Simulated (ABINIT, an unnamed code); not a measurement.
# Rb (Im-3m): electron-phonon coupling, part 5 of 6

Aim: phonons of metallic Rb (Im-3m) and how strongly they couple to the electrons.

ABINIT 10.8.3; DFT PBE, scalar-relativistic, plane waves, PseudoDojo norm-conserving pseudopotentials.

So far, electron-phonon coupling constant: step 9 (coupling on the Fermi surface) 0.211. Also logarithmic mean frequency weighted by the coupling (K): step 9 30.4. The relaxed cell has a = 5.677 Å (conventional setting).

The database entry behind the starting cell lists a temperature near 78 K, so it need not match the best structure at ambient conditions.

### 10. Coupling on the Fermi surface

The same sum with Gaussians of 0.14 eV shows how far λ hangs on the way of summing.

Input file eph.abi:

```
# electron-phonon driver
optdriver 7
eph_task 1
getwfk_filepath "nscfo_WFK"
getddb_filepath "all_DDB"
getdvdb_filepath "all_DVDB"
ddb_ngqpt 4 4 4
eph_intmeth 1
eph_fsmear 0.005
eph_fsewin 0.15
symdynmat 0
dipdip 0
dipquad 0
quadquad 0
ph_ngqpt 12 12 12
ph_nqshift 1
ph_qshift 0.0 0.0 0.0
ph_intmeth 1
ph_smear 3.0 meV
ph_ndivsm 8
ph_nqpath 6
ph_qpath 
    0.0 0.0 0.0
    0.5 -0.5 0.5
    0.0 0.0 0.5
    0.0 0.0 0.0
    0.25 0.25 0.25
    0.5 -0.5 0.5
prtphdos 0

# basis, mesh and filling
ecut 20.0
ngkpt 16 16 16
nshiftk 1
shiftk 0.0 0.0 0.0
istwfk *1
occopt 7
tsmear 0.01
nband 10
nstep 100
diemac 1000000.0
prtebands 0
prtgsr 0

# cell and atoms
acell 3*1.0 Angstrom
rprim 
    -2.838308012 2.838308012 2.838308012
    2.838308012 -2.838308012 2.838308012
    2.838308012 2.838308012 -2.838308012
ntypat 1
znucl 37
natom 1
typat 1
xred 
    0.0 0.0 0.0
pp_dirpath "./pseudo"
pseudos "Rb.upf"
```

Command:

```console
> OMP_NUM_THREADS=1 mpirun -n 4 abinit eph.abi > eph.log
```

eph.abo, the main output file:

```text
[banners, grids, parts of the stress and lines that vanish by symmetry left out]
- input  file    -> eph.abi
- output file    -> eph.abo
- root for input  files -> ephi
- root for output files -> epho

 Symmetries : space group Im -3 m (#229); Bravais cI (body-center cubic)
================================================================================
 Values of the parameters that define the memory need of the present run
     intxc =       0    ionmov =       0      iscf =       7    lmnmax =       7
     lnmax =       7     mgfft =      40  mpssoang =       4    mqgrid =    3001
     natom =       1  nloc_mem =       1    nspden =       1   nspinor =       1
    nsppol =       1      nsym =      48    n1xccc =    2501    ntypat =       1
    occopt =       7   xclevel =       2
-    mband =          10        mffmem =           1         mkmem =          37
       mpw =        2661          nfft =       64000          nkpt =         145
================================================================================
================================================================================

--------------------------------------------------------------------------------
------------- Echo of variables that govern the present computation ------------
--------------------------------------------------------------------------------
-
- outvars: echo of selected default values
-   iomode0 =  0 , fftalg0 =312 , wfoptalg0 =  0
-
- outvars: echo of global parameters not present in the input file
-  max_nthreads =    1
-
 -outvars: echo values of preprocessed input variables --------
            acell      1.8897261259E+00  1.8897261259E+00  1.8897261259E+00 Bohr
              amu      8.54678000E+01
        ddb_ngqpt        4    4    4
           dipdip           0
          dipquad           0
             ecut      2.00000000E+01 Hartree
       eph_fsewin      1.50000000E-01 Hartree
       eph_fsmear      5.00000000E-03 Hartree
      eph_intmeth           1
-          fftalg         312
           istwfk        1    0    0    0    0    0    0    0    1    0
                         0    0    0    0    0    0    0    0    0    0
                         0    0    0    0    0    0    0    0    0    0
                         0    0    0    0    0    0    0    0    0    0
                         0    0    0    0    0    0    0    0    0    0
                       outvar_i_n : Printing only first  50 k-points.
              ixc     -101130
              kpt      0.00000000E+00  0.00000000E+00  0.00000000E+00
                       6.25000000E-02  0.00000000E+00  0.00000000E+00
                       1.25000000E-01  0.00000000E+00  0.00000000E+00
                       1.87500000E-01  0.00000000E+00  0.00000000E+00
                       [...]
                       outvar_i_n : Printing only first  50 k-points.
         kptrlatt       16    0    0      0   16    0      0    0   16
          kptrlen      1.48641131E+02
P           mkmem          37
            natom           1
            nband          10
            ngfft          40      40      40
             nkpt         145
            nstep         100
             nsym          48
           ntypat           1
              occ      2.000000  2.000000  2.000000  2.000000  1.000000  0.000000
                       0.000000  0.000000  0.000000  0.000000
                       2.000000  2.000000  2.000000  2.000000  1.000000  0.000000
                       0.000000  0.000000  0.000000  0.000000
                       [...]
                       prtocc : prtvol=0, do not print more k-points.
           occopt           7
        optdriver           7
       ph_intmeth        1
        ph_ndivsm           8
         ph_ngqpt       12   12   12
        ph_nqpath           6
         ph_smear      1.10247967E-04 Hartree
        prtebands           0
           prtgsr           0
         prtphdos           0
         quadquad           0
            rprim     -2.8383080120E+00  2.8383080120E+00  2.8383080120E+00
                       2.8383080120E+00 -2.8383080120E+00  2.8383080120E+00
                       2.8383080120E+00  2.8383080120E+00 -2.8383080120E+00
          spgroup         229
        symdynmat        0
           symrel      1  0  0   0  1  0   0  0  1      -1  0  0   0 -1  0   0  0 -1
                      -1 -1 -1   0  0  1   0  1  0       1  1  1   0  0 -1   0 -1  0
                       0  1  0   1  0  0  -1 -1 -1       0 -1  0  -1  0  0   1  1  1
                       0  0  1  -1 -1 -1   1  0  0       0  0 -1   1  1  1  -1  0  0
                       [...]
            typat      1
              wtk        0.00024    0.00293    0.00293    0.00293    0.00293    0.00293
                         0.00293    0.00293    0.00146    0.00586    0.01172    0.01172
                         0.01172    0.01172    0.01172    0.01172    0.00586    0.01172
                         0.01172    0.01172    0.01172    0.00586    0.00586    0.01172
                       [...]
                       outvars : Printing only first  50 k-points.
            znucl       37.00000

================================================================================

 chkinp: Checking input parameters for consistency.

================================================================================
== DATASET  1 ==================================================================
-   mpi_nproc: 4, omp_nthreads: 1 (-1 if OMP is not activated)

--- !DatasetInfo
iteration_state: {dtset: 1, }
dimensions: {natom: 1, nkpt: 145, mband: 10, nsppol: 1, nspinor: 1, nspden: 1, mpw: 2661, }
cutoff_energies: {ecut:  20.0, pawecutdg:  -1.0, }
electrons: {nelect:   9.00000000E+00, charge:   0.00000000E+00, occopt:   7.00000000E+00, tsmear:   1.00000000E-02, }
meta: {optdriver: 7, eph_task: 1, }
...

 mkfilename: getwfk from: nscfo_WFK

 mkfilename: getddb from: all_DDB

 mkfilename: getdvdb from: all_DVDB

- Reading GS states from WFK file: nscfo_WFK
- Reading DDB from file: all_DDB
- Reading DVDB from file: all_DVDB

  ==== Info on the Cryst% object ====
 Real(R)+Recip(G) space primitive vectors, cartesian coordinates (Bohr,Bohr^-1):
 R(1)= -5.3636248  5.3636248  5.3636248  G(1)=  0.0000000  0.0932205  0.0932205
 R(2)=  5.3636248 -5.3636248  5.3636248  G(2)=  0.0932205  0.0000000  0.0932205
 R(3)=  5.3636248  5.3636248 -5.3636248  G(3)=  0.0932205  0.0932205  0.0000000
 Unit cell volume ucvol=  6.1721314E+02 bohr^3
 Angles (23,13,12)=  1.09471221E+02  1.09471221E+02  1.09471221E+02 degrees
 Time-reversal symmetry is present
 Reduced atomic positions [iatom, xred, symbol]:
    1)    0.0000000  0.0000000  0.0000000  Rb

 DDB file with 8 blocks has been read.
- Cannot find dielectric tensor and Born effective charges in DDB file: all_DDB
 Values initialized with zeros.
- Cannot find quadrupole tensor in DDB file: all_DDB
 Values initialized with zeros.
       Homogeneous q point set in the B.Z.
 Grid q points  :       64
  1)   0.00000000E+00  0.00000000E+00  0.00000000E+00
  2)   2.50000000E-01  0.00000000E+00  0.00000000E+00
  3)   5.00000000E-01  0.00000000E+00  0.00000000E+00
  4)  -2.50000000E-01  0.00000000E+00  0.00000000E+00
  5)   0.00000000E+00  2.50000000E-01  0.00000000E+00
  6)   2.50000000E-01  2.50000000E-01  0.00000000E+00
  7)   5.00000000E-01  2.50000000E-01  0.00000000E+00
  8)  -2.50000000E-01  2.50000000E-01  0.00000000E+00
  9)   0.00000000E+00  5.00000000E-01  0.00000000E+00
 10)   2.50000000E-01  5.00000000E-01  0.00000000E+00
 11)   5.00000000E-01  5.00000000E-01  0.00000000E+00
 12)  -2.50000000E-01  5.00000000E-01  0.00000000E+00
 13)   0.00000000E+00 -2.50000000E-01  0.00000000E+00
 14)   2.50000000E-01 -2.50000000E-01  0.00000000E+00
[...]
58)   2.50000000E-01  5.00000000E-01 -2.50000000E-01
 59)   5.00000000E-01  5.00000000E-01 -2.50000000E-01
 60)  -2.50000000E-01  5.00000000E-01 -2.50000000E-01
 61)   0.00000000E+00 -2.50000000E-01 -2.50000000E-01
 62)   2.50000000E-01 -2.50000000E-01 -2.50000000E-01
 63)   5.00000000E-01 -2.50000000E-01 -2.50000000E-01
 64)  -2.50000000E-01 -2.50000000E-01 -2.50000000E-01

 The interatomic forces have been obtained

--- Pseudopotential description ------------------------------------------------
- pspini: atom type   1  psp file is ./pseudo/Rb.upf

   3.05146072E+02                                ecore*ucvol(ha*bohr**3)
--------------------------------------------------------------------------------

 Linear tetrahedron method.
 Mesh step:  10.0 (meV) with npts: 3831
 From emin: -31.3 to emax:   7.0 (eV)
 Number of k-points in the IBZ: 145
 Fermi level:   4.76322651E-01 (eV)
 Total electron DOS at Fermi level in states/eV:   9.17234039E-01
 Total number of electrons at eF:    9.0

- Writing electron DOS to file: epho_EDOS

 ==== Fermi surface info ====
 FS integration done with gaussian method and broadening:  0.1 (meV)
 Total number of k-points in the full mesh: 4096
 For spin: 1
    Number of BZ k-points close to the Fermi surface: 4096 [100.0 %]
    Maximum number of bands crossing the Fermi level: 5
    min band: 5
    Max band: 9

 q-point =    0.000000E+00    0.000000E+00    0.000000E+00
 Mode number    Frequency (Ha)  Linewidth (Ha)  Lambda(q,n)
    1        0.000000E+00    0.000000E+00    0.000000E+00
    2        0.000000E+00    0.000000E+00    0.000000E+00
    3        0.000000E+00    0.000000E+00    0.000000E+00

 q-point =    2.500000E-01    0.000000E+00    0.000000E+00
 Mode number    Frequency (Ha)  Linewidth (Ha)  Lambda(q,n)
    1        3.001984E-05    1.159120E-08    1.640329E-01
    2        9.586658E-05    1.833127E-08    2.543767E-02
    3        1.504838E-04    2.481753E-07    1.397649E-01

 q-point =    5.000000E-01    0.000000E+00    0.000000E+00
 Mode number    Frequency (Ha)  Linewidth (Ha)  Lambda(q,n)
    1        4.128596E-05    3.674391E-08    2.749159E-01
    2        1.362568E-04    4.488500E-08    3.083220E-02
    3        2.152855E-04    3.297421E-07    9.073281E-02

 q-point =    2.500000E-01    2.500000E-01    0.000000E+00
 Mode number    Frequency (Ha)  Linewidth (Ha)  Lambda(q,n)
    1        8.210883E-05    3.811037E-08    7.209129E-02
    2        1.502011E-04    5.988684E-08    3.385357E-02
    3        1.971460E-04    2.031183E-07    6.664878E-02

 q-point =    2.500000E-01    2.500000E-01    2.500000E-01
 Mode number    Frequency (Ha)  Linewidth (Ha)  Lambda(q,n)
[...]
q-point =   -2.500000E-01    2.500000E-01    2.500000E-01
 Mode number    Frequency (Ha)  Linewidth (Ha)  Lambda(q,n)
[...]
3        1.514383E-04    2.149167E-07    1.195137E-01

 q-point =    5.000000E-01    5.000000E-01    2.500000E-01
 Mode number    Frequency (Ha)  Linewidth (Ha)  Lambda(q,n)
    1        1.391886E-04    4.658948E-08    3.066903E-02
    2        1.714031E-04    4.202235E-08    1.824156E-02
    3        2.072209E-04    1.649075E-07    4.897704E-02

 q-point =    5.000000E-01    5.000000E-01    5.000000E-01
 Mode number    Frequency (Ha)  Linewidth (Ha)  Lambda(q,n)
    1        2.009842E-04    6.997703E-08    2.209282E-02
    2        2.009842E-04    6.997703E-08    2.209282E-02
    3        2.009842E-04    6.997707E-08    2.209283E-02

 lambda=   0.2048

== END DATASET(S) ==============================================================
================================================================================

 -outvars: echo values of variables after computation
            acell      1.8897261259E+00  1.8897261259E+00  1.8897261259E+00 Bohr
           etotal      0.0000000000E+00
            fcart      0.0000000000E+00  0.0000000000E+00  0.0000000000E+00
           strten      0.0000000000E+00  0.0000000000E+00  0.0000000000E+00
================================================================================
```

This step gave:

```
electron-phonon coupling constant                   : 0.2048
logarithmic mean frequency weighted by the coupling : 30.8 K
```

Couplings of single modes at the solved wavevectors; frequencies and widths converted from Hartree. Mode couplings:

| q (fractions) | mode | frequency (cm⁻¹) | lambda | linewidth (GHz) |
| --- | --- | --- | --- | --- |
| 0.25 0 0 | 1 | 6.6 | 0.164 | 0.08 |
| 0.25 0 0 | 2 | 21 | 0.0254 | 0.12 |
| 0.25 0 0 | 3 | 33 | 0.1398 | 1.63 |
| 0.5 0 0 | 1 | 9.1 | 0.2749 | 0.24 |
| 0.5 0 0 | 2 | 29.9 | 0.0308 | 0.3 |
| 0.5 0 0 | 3 | 47.2 | 0.0907 | 2.17 |
| 0.25 0.25 0 | 1 | 18 | 0.0721 | 0.25 |
| 0.25 0.25 0 | 2 | 33 | 0.0339 | 0.39 |
| 0.25 0.25 0 | 3 | 43.3 | 0.0666 | 1.34 |
| 0.25 0.25 0.25 | 1 | 35.2 | 0.0571 | 0.76 |
| 0.25 0.25 0.25 | 2 | 35.2 | 0.0571 | 0.76 |
| 0.25 0.25 0.25 | 3 | 35.2 | 0.0571 | 0.76 |
| -0.25 0.25 0.25 | 1 | 30.4 | 0.0277 | 0.27 |
| -0.25 0.25 0.25 | 2 | 30.4 | 0.0277 | 0.27 |
| -0.25 0.25 0.25 | 3 | 33.2 | 0.1195 | 1.41 |
| 0.5 0.5 0.25 | 1 | 30.5 | 0.0307 | 0.31 |
| 0.5 0.5 0.25 | 2 | 37.6 | 0.0182 | 0.28 |
| 0.5 0.5 0.25 | 3 | 45.5 | 0.049 | 1.09 |
| 0.5 0.5 0.5 | 1 | 44.1 | 0.0221 | 0.46 |
| 0.5 0.5 0.5 | 2 | 44.1 | 0.0221 | 0.46 |
| 0.5 0.5 0.5 | 3 | 44.1 | 0.0221 | 0.46 |

ω_log is not in the output file: it is worked out here from the mode couplings with the weights of the stars. The run also writes an interpolated α²F; it is smeared by 3 meV, which distorts soft spectra, and is not used here.

λ sums to 0.20 on the q mesh, where the acoustic modes at Γ count as zero, against 0.21 by tetrahedra; the strongest single coupling, 0.27, is that of mode 1 at q = (0.5 0 0).

### 11. Coupling on the Fermi surface

The same sum with Gaussians of 0.27 eV shows how far λ hangs on the way of summing.

eph.abi: that of step 10 with these lines changed.

```diff
@@ -8,3 +8,3 @@
 eph_intmeth 1
-eph_fsmear 0.005
+eph_fsmear 0.01
 eph_fsewin 0.15
```

eph.abo, the main output file:

```text
[banners, grids, parts of the stress and lines that vanish by symmetry left out]
- input  file    -> eph.abi
- output file    -> eph.abo
- root for input  files -> ephi
[...]
Symmetries : space group Im -3 m (#229); Bravais cI (body-center cubic)
[...]
mpw =        2661          nfft =       64000          nkpt =         145
[...]
== DATASET  1 ==================================================================
[...]
cutoff_energies: {ecut:  20.0, pawecutdg:  -1.0, }
[...]
Total number of k-points in the full mesh: 4096
[...]
lambda=   0.1961
[...]
fcart      0.0000000000E+00  0.0000000000E+00  0.0000000000E+00
           strten      0.0000000000E+00  0.0000000000E+00  0.0000000000E+00
================================================================================

[key lines of the parts left out:]
Fermi level:   4.76322651E-01 (eV)
```

Read from the output:

| Property | Result |
| --- | --- |
| electron-phonon coupling constant | 0.1961 |
| logarithmic mean frequency weighted by the coupling | 29.9 K |

Couplings of single modes at the solved wavevectors; frequencies and widths converted from Hartree. Mode couplings:

| q (fractions) | mode | frequency (cm⁻¹) | lambda | linewidth (GHz) |
| --- | --- | --- | --- | --- |
| 0.25 0 0 | 1 | 6.6 | 0.2059 | 0.1 |
| 0.25 0 0 | 2 | 21 | 0.0299 | 0.14 |
| 0.25 0 0 | 3 | 33 | 0.1229 | 1.44 |
| 0.5 0 0 | 1 | 9.1 | 0.2122 | 0.19 |
| 0.5 0 0 | 2 | 29.9 | 0.0218 | 0.21 |
| 0.5 0 0 | 3 | 47.2 | 0.0799 | 1.91 |
| 0.25 0.25 0 | 1 | 18 | 0.0563 | 0.2 |
| 0.25 0.25 0 | 2 | 33 | 0.033 | 0.38 |
| 0.25 0.25 0 | 3 | 43.3 | 0.0697 | 1.4 |
| 0.25 0.25 0.25 | 1 | 35.2 | 0.0524 | 0.7 |
| 0.25 0.25 0.25 | 2 | 35.2 | 0.0524 | 0.7 |
| 0.25 0.25 0.25 | 3 | 35.2 | 0.0524 | 0.7 |
| -0.25 0.25 0.25 | 1 | 30.4 | 0.0267 | 0.26 |
| -0.25 0.25 0.25 | 2 | 30.4 | 0.0267 | 0.26 |
| -0.25 0.25 0.25 | 3 | 33.2 | 0.1127 | 1.33 |
| 0.5 0.5 0.25 | 1 | 30.5 | 0.0315 | 0.31 |
| 0.5 0.5 0.25 | 2 | 37.6 | 0.0201 | 0.31 |
| 0.5 0.5 0.25 | 3 | 45.5 | 0.0467 | 1.03 |
| 0.5 0.5 0.5 | 1 | 44.1 | 0.0187 | 0.39 |
| 0.5 0.5 0.5 | 2 | 44.1 | 0.0187 | 0.39 |
| 0.5 0.5 0.5 | 3 | 44.1 | 0.0187 | 0.39 |

ω_log is not in the output file: it is worked out here from the mode couplings with the weights of the stars. The run also writes an interpolated α²F; it is smeared by 3 meV, which distorts soft spectra, and is not used here.

λ sums to 0.20 on the q mesh, where the acoustic modes at Γ count as zero, against 0.21 by tetrahedra; the strongest single coupling, 0.21, is that of mode 1 at q = (0.5 0 0).

### 12. The ways of summing compared

On a dense enough mesh, tetrahedra and narrow Gaussians give the same coupling.

λ by way of summing:

| Fermi-surface sums | lambda (q mesh) | ω_log (K) |
| --- | --- | --- |
| tetrahedra | 0.2106 | 30.4 |
| Gaussian 0.005 Ha | 0.2048 | 30.8 |
| Gaussian 0.01 Ha | 0.1961 | 29.9 |

On the q mesh λ spans 0.20 to 0.21, so the totals agree within 7 %; the q mesh is not tested by this.

[end of part 5 of 6]

[Host names and launcher messages were left out of these logs when they were recorded.]

[Logs are printed without paths, hosts, clocks, repeated set-up lines and the standing remarks that a program may print on its own settings, such as how far it seeks lower states.]

[Hosts, paths, dates, database ids (printed as entryN), source tags and the programs' standing remarks are cut or masked in the printed files.]
